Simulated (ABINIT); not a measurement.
# A GW chain in ABINIT: GaP (F-43m), part 3 of 3

How does a plane-wave GW calculation on GaP (F-43m) run from the first input to the gap?

ABINIT 10.8.3; PBE and many-body steps on it, plane waves. Known limits of the many-body steps: not at the basis limit; no spin-orbit coupling; coarse k mesh.

So far. Step 4 (Empty states on the mesh, 4×4×4 mesh, 112 bands): On this mesh the gap is 1.652 eV. Step 5 (Screening, 4×4×4 mesh, 104 bands, screening to 163.3 eV): Local fields lower ε∞ by 8 %. On a Γ-centred mesh this coarse the value itself is usually too large, while a short band sum pulls it down.

**6. Self-energy, 4×4×4 mesh, 104 bands, screening to 163.3 eV**

The self-energy is evaluated for the states that the input lists, and the levels follow from it, in one-shot runs by the linearised quasiparticle equation.

This step: G0W0 on PBE, plane waves, norm-conserving pseudopotentials.

File run.abi:

```
acell 3*1.0 Angstrom
rprim 
  0.000000000000 2.725250000000 2.725250000000
  2.725250000000 0.000000000000 2.725250000000
  2.725250000000 2.725250000000 0.000000000000
ntypat 2
znucl 31 15
natom 2
typat 1 2
xred 
  0.000000000000 0.000000000000 0.000000000000
  0.250000000000 0.250000000000 0.250000000000
pp_dirpath "pseudos"
pseudos "Ga.upf, P.upf"
ecut 45
ngkpt 4 4 4
nshiftk 1
shiftk 0 0 0
kptopt 1
chksymbreak 0
istwfk *1
occopt 1
irdwfk 1
optdriver 4
nband 104
gwcalctyp 0
ecutsigx 45
symsigma 1
nkptgw 2
kptgw 
  0.0000000000 0.0000000000 0.0000000000
  0.5000000000 0.5000000000 0.0000000000
bdgw 
  11 17
  12 15
ecuteps 6
irdscr 1
ppmodel 1
indata_prefix "in"
outdata_prefix "out"
tmpdata_prefix "tmp"
```

Command:

```sh
$ OMP_NUM_THREADS=1 mpirun -n 4 abinit run.abi > log
```

Numbers of over 12 decimals in the logs are rounded to 6 here.

The log of the run:

```text
.Version 10.8.3 of ABINIT. v10.8.2 released Aug 2026.

 Symmetries : space group F-4 3 m (#216); Bravais cF (face-center cubic)
[... echo of the input left out ...]
== DATASET  1 ==================================================================
-   mpi_nproc: 4, omp_nthreads: 1 (-1 if OMP is not activated)

--- !DatasetInfo
iteration_state: {dtset: 1, }
dimensions: {natom: 2, nkpt: 8, mband: 104, nsppol: 1, nspinor: 1, nspden: 1, mpw: 3972, }
cutoff_energies: {ecut:  45.0, pawecutdg:  -1.0, }
electrons: {nelect:   2.60000000E+01, charge:   0.00000000E+00, occopt:   1.00000000E+00, tsmear:   1.00000000E-02, }

 SIGMA: Calculation of the GW corrections

 Based on a program developped by R.W. Godby, V. Olevano, G. Onida, and L. Reining.
 Incorporated in ABINIT by V. Olevano, G.-M. Rignanese, and M. Torrent.
.Using double precision arithmetic ; gwpc =  8

[... cell and pseudopotentials left out ...]
--------------------------------------------------------------------------------

 ==== K-mesh for the wavefunctions ====
 Number of points in the irreducible wedge :     8
[... list of points left out ...]
 Together with 24 symmetry operations and time-reversal symmetry
 yields    64 points in the full Brillouin Zone.

 ==== Q-mesh for screening function ====
 Number of points in the irreducible wedge :     8
[... list of points left out ...]
 Together with 24 symmetry operations and time-reversal symmetry
 yields    64 points in the full Brillouin Zone.

 vcoul_init : cutoff-mode = AUXILIARY_FUNCTION
 q-points for optical limit:   1
     1)      0.000010    0.000020    0.000030
 setmesh: FFT mesh size selected  =    45x   45x   45
          total number of points  =        91125

 Number of electrons calculated from density =   26.0000; Expected =   26.0000
 average of density, n =  0.095176
 r_s =    1.3587
 omega_plasma =   29.7591 [eV]

 === KS Band Gaps ===
  >>>> For spin  1
   Minimum direct gap =   1.8094 [eV], located at k-point      :   0.0000  0.0000  0.0000
   Fundamental gap    =   1.6525 [eV], Top of valence bands at :   0.0000  0.0000  0.0000
                                       Bottom of conduction at :   0.5000  0.5000  0.0000
 SIGMA fundamental parameters:
 PLASMON POLE MODEL  1
 number of plane-waves for SigmaX                 3839
 number of plane-waves for SigmaC and W            181
 number of plane-waves for wavefunctions          3839
 number of bands                                   104
 number of independent spin polarizations            1
 number of spinorial components                      1
 number of k-points in IBZ                           8
 number of q-points in IBZ                           8
 number of symmetry operations                      24
 number of k-points in BZ                           64
 number of q-points in BZ                           64
 number of frequencies for dSigma/dE                 9
 frequency step for dSigma/dE [eV]                0.25
 number of omega for Sigma on real axis              0
 max omega for Sigma on real axis  [eV]           0.00
 zcut for avoiding poles [eV]                     0.10

 EPSILON^-1 parameters (SCR file):
 dimension of the eps^-1 matrix on file            181
 dimension of the eps^-1 matrix used               181
 number of plane-waves for wavefunctions          3839
 number of bands                                   104
 number of q-points in IBZ                           8
 number of frequencies                               2
 number of real frequencies                          1
 number of imag frequencies                          1

 matrix elements of self-energy operator (all in [eV])

 Perturbative Calculation

--- !SelfEnergy_ee
iteration_state: {dtset: 1, }
kpoint     : [   0.000,    0.000,    0.000, ]
spin       : 1
KS_gap     :    1.809
QP_gap     :    2.670
Delta_QP_KS:    0.861
data: !SigmaeeData |
     Band     E0 <VxcDFT>   SigX SigC(E0)      Z dSigC/dE  Sig(E)    E-E0       E
       11   5.227 -13.290 -15.271   1.206   0.784  -0.276 -13.898  -0.608   4.619
       12   5.227 -13.290 -15.271   1.206   0.784  -0.276 -13.898  -0.608   4.619
       13   5.227 -13.290 -15.271   1.206   0.784  -0.276 -13.898  -0.608   4.619
       14   7.037 -12.704  -8.093  -4.291   0.791  -0.264 -12.451   0.253   7.290
       15   9.112 -11.361  -6.717  -4.297   0.797  -0.255 -11.085   0.276   9.388
       16   9.112 -11.361  -6.717  -4.297   0.797  -0.255 -11.085   0.276   9.388
       17   9.112 -11.361  -6.717  -4.297   0.797  -0.255 -11.085   0.276   9.388

--- !SelfEnergy_ee
iteration_state: {dtset: 1, }
kpoint     : [   0.500,    0.500,    0.000, ]
spin       : 1
KS_gap     :    4.338
QP_gap     :    5.018
Delta_QP_KS:    0.680
data: !SigmaeeData |
     Band     E0 <VxcDFT>   SigX SigC(E0)      Z dSigC/dE  Sig(E)    E-E0       E
       12   2.542 -11.795 -14.741   2.013   0.776  -0.289 -12.519  -0.725   1.818
       13   2.542 -11.795 -14.741   2.013   0.776  -0.289 -12.519  -0.725   1.818
       14   6.880  -9.776  -5.923  -3.907   0.808  -0.237  -9.820  -0.044   6.836
       15   7.048 -10.956  -6.909  -3.928   0.802  -0.247 -10.861   0.095   7.142

== END DATASET(S) ==============================================================
================================================================================

 -outvars: echo values of variables after computation  --------
           etotal      0.0000000000E+00
            nband         104
             nkpt           8
          spgroup         216
 [... the other variables as echoed above ...]

 Calculation completed.
```

Run time: 6.9 s. Hardware: 4 MPI ranks of Arm Neoverse V2, shared host; peak memory 0.8 GiB.

This step gave:

```
G0W0 gap on the points computed              : 2.217 eV
starting gap on the mesh                     : 1.652 eV
k of the valence top                         : 0, 0, 0
k of the conduction bottom                   : 0.5, 0.5, 0
Z at the valence top                         : 0.784
Z at the conduction bottom                   : 0.808
least direct G0W0 gap on the computed points : 2.671 eV
```

The gap on the mesh goes from 1.65 eV to 2.22 eV, a correction of +0.56 eV.

Limits: finite bands, cutoff and mesh; no spin-orbit coupling; coarse k mesh. v1 is the top filled band, c1 the lowest empty one. Levels before and after the correction, in eV, zero at the valence-band top of each column:

```tsv
	conduction bottom	valence top
Kohn-Sham	1.65	0.00
G0W0	2.22	0.00
```

```tsv
	level	energy (eV)
Kohn-Sham	Γ v3-v1	0.000
Kohn-Sham	Γ c1	1.809
Kohn-Sham	Γ c2-c4	3.885
Kohn-Sham	(0.5 0.5 0) v2-v1	-2.685
Kohn-Sham	(0.5 0.5 0) c1	1.652
Kohn-Sham	(0.5 0.5 0) c2	1.820
G0W0	Γ v3-v1	0.000
G0W0	Γ c1	2.671
G0W0	Γ c2-c4	4.769
G0W0	(0.5 0.5 0) v2-v1	-2.801
G0W0	(0.5 0.5 0) c1	2.217
G0W0	(0.5 0.5 0) c2	2.523
```

**7. Where the time went**

Times are wall times on 4 MPI ranks of Arm Neoverse V2, shared host, good to a factor of about two.

```tsv
step	time	share	memory (GiB)
ground state	13 s	10 %	0.33
bands along the symmetry lines	18 s	13 %	0.32
empty states on the mesh	74 s	55 %	3.6
screening	24 s	18 %	0.88
self-energy	6.9 s	5 %	0.8
```

**8. Summary of results**

```
PBE gap                              : 1.59 eV, indirect
G0W0 gap on the mesh                 : 2.22 eV
G0W0 gap over the zone (rigid shift) : 2.16 eV
GW settings                          : 4×4×4 mesh, 104 bands, screening to 163.3 eV, Godby-Needs plasmon pole
known limits                         : not at the basis limit; no spin-orbit coupling; coarse k mesh
```

**Reading.** G0W0 moves the gap on the mesh from 1.65 eV to 2.22 eV (+0.56 eV), with Z of 0.78 and 0.81 at the edges. The mesh misses the band edges by 0.06 eV in all; a rigid shift gives 2.16 eV for the zone. Local fields lower the RPA ε∞ on this mesh from 19.72 to 18.13; a Γ-centred mesh this coarse tends to raise both, most where the direct gap is narrow, while a short band sum lowers them. Only 2 of the mesh's irreducible points were corrected, so a valley elsewhere could overtake. The dearest step here is «empty states on the mesh». Against experiment, by G0W0@PBE: the gap of 2.16 eV lies −0.09 eV from the measured 2.25 ± 0.04 eV (indirect, 300 K, on Si, 2020). The calculation has static nuclei and no excitons; a measured gap holds zero-point and thermal motion, which mostly lowers it. Bands and cutoff are finite, so the gap is not at the basis limit. The miss can reach some tenths of an eV and take either sign; the mesh is an error of its own. In the G0W0 run levels were corrected at 2 k points alone, so a gap called «on the mesh» is the least over those, and an edge elsewhere would be missed. A denser mesh or path gives a starting gap of 1.59 eV: the GW mesh misses a band edge, so its gaps are not the fundamental one. The 4×4×4 mesh is coarse for this cell, which bears on the long-range parts of exchange and screening. The many-body steps are scalar-relativistic: spin-orbit coupling is not in them.

[Paths, hosts, dates, memory and timing lines, banners, echoed tables and standing remarks are left out of the program output.]

[Logs are printed without paths, hosts, clocks, repeated set-up lines and the standing remarks that a program may print on its own settings, such as how far it seeks lower states.]

[Runs of the session that timed out or met a known fault of the program may be left out.]

[Hosts, paths, dates, database ids (printed as entryN), source tags and the programs' standing remarks are cut or masked in the printed files.]

[G0W0 gaps are taken among the corrected bands and points alone; a level outside them can change the order at an edge.]

[Where the unnamed code stands beside ABINIT at settings called matched, ABINIT's density can come from a denser mesh and the files from another edition; pairs whose starting gaps differed by over 0.03 eV were left out, so agreement reads better than it is.]
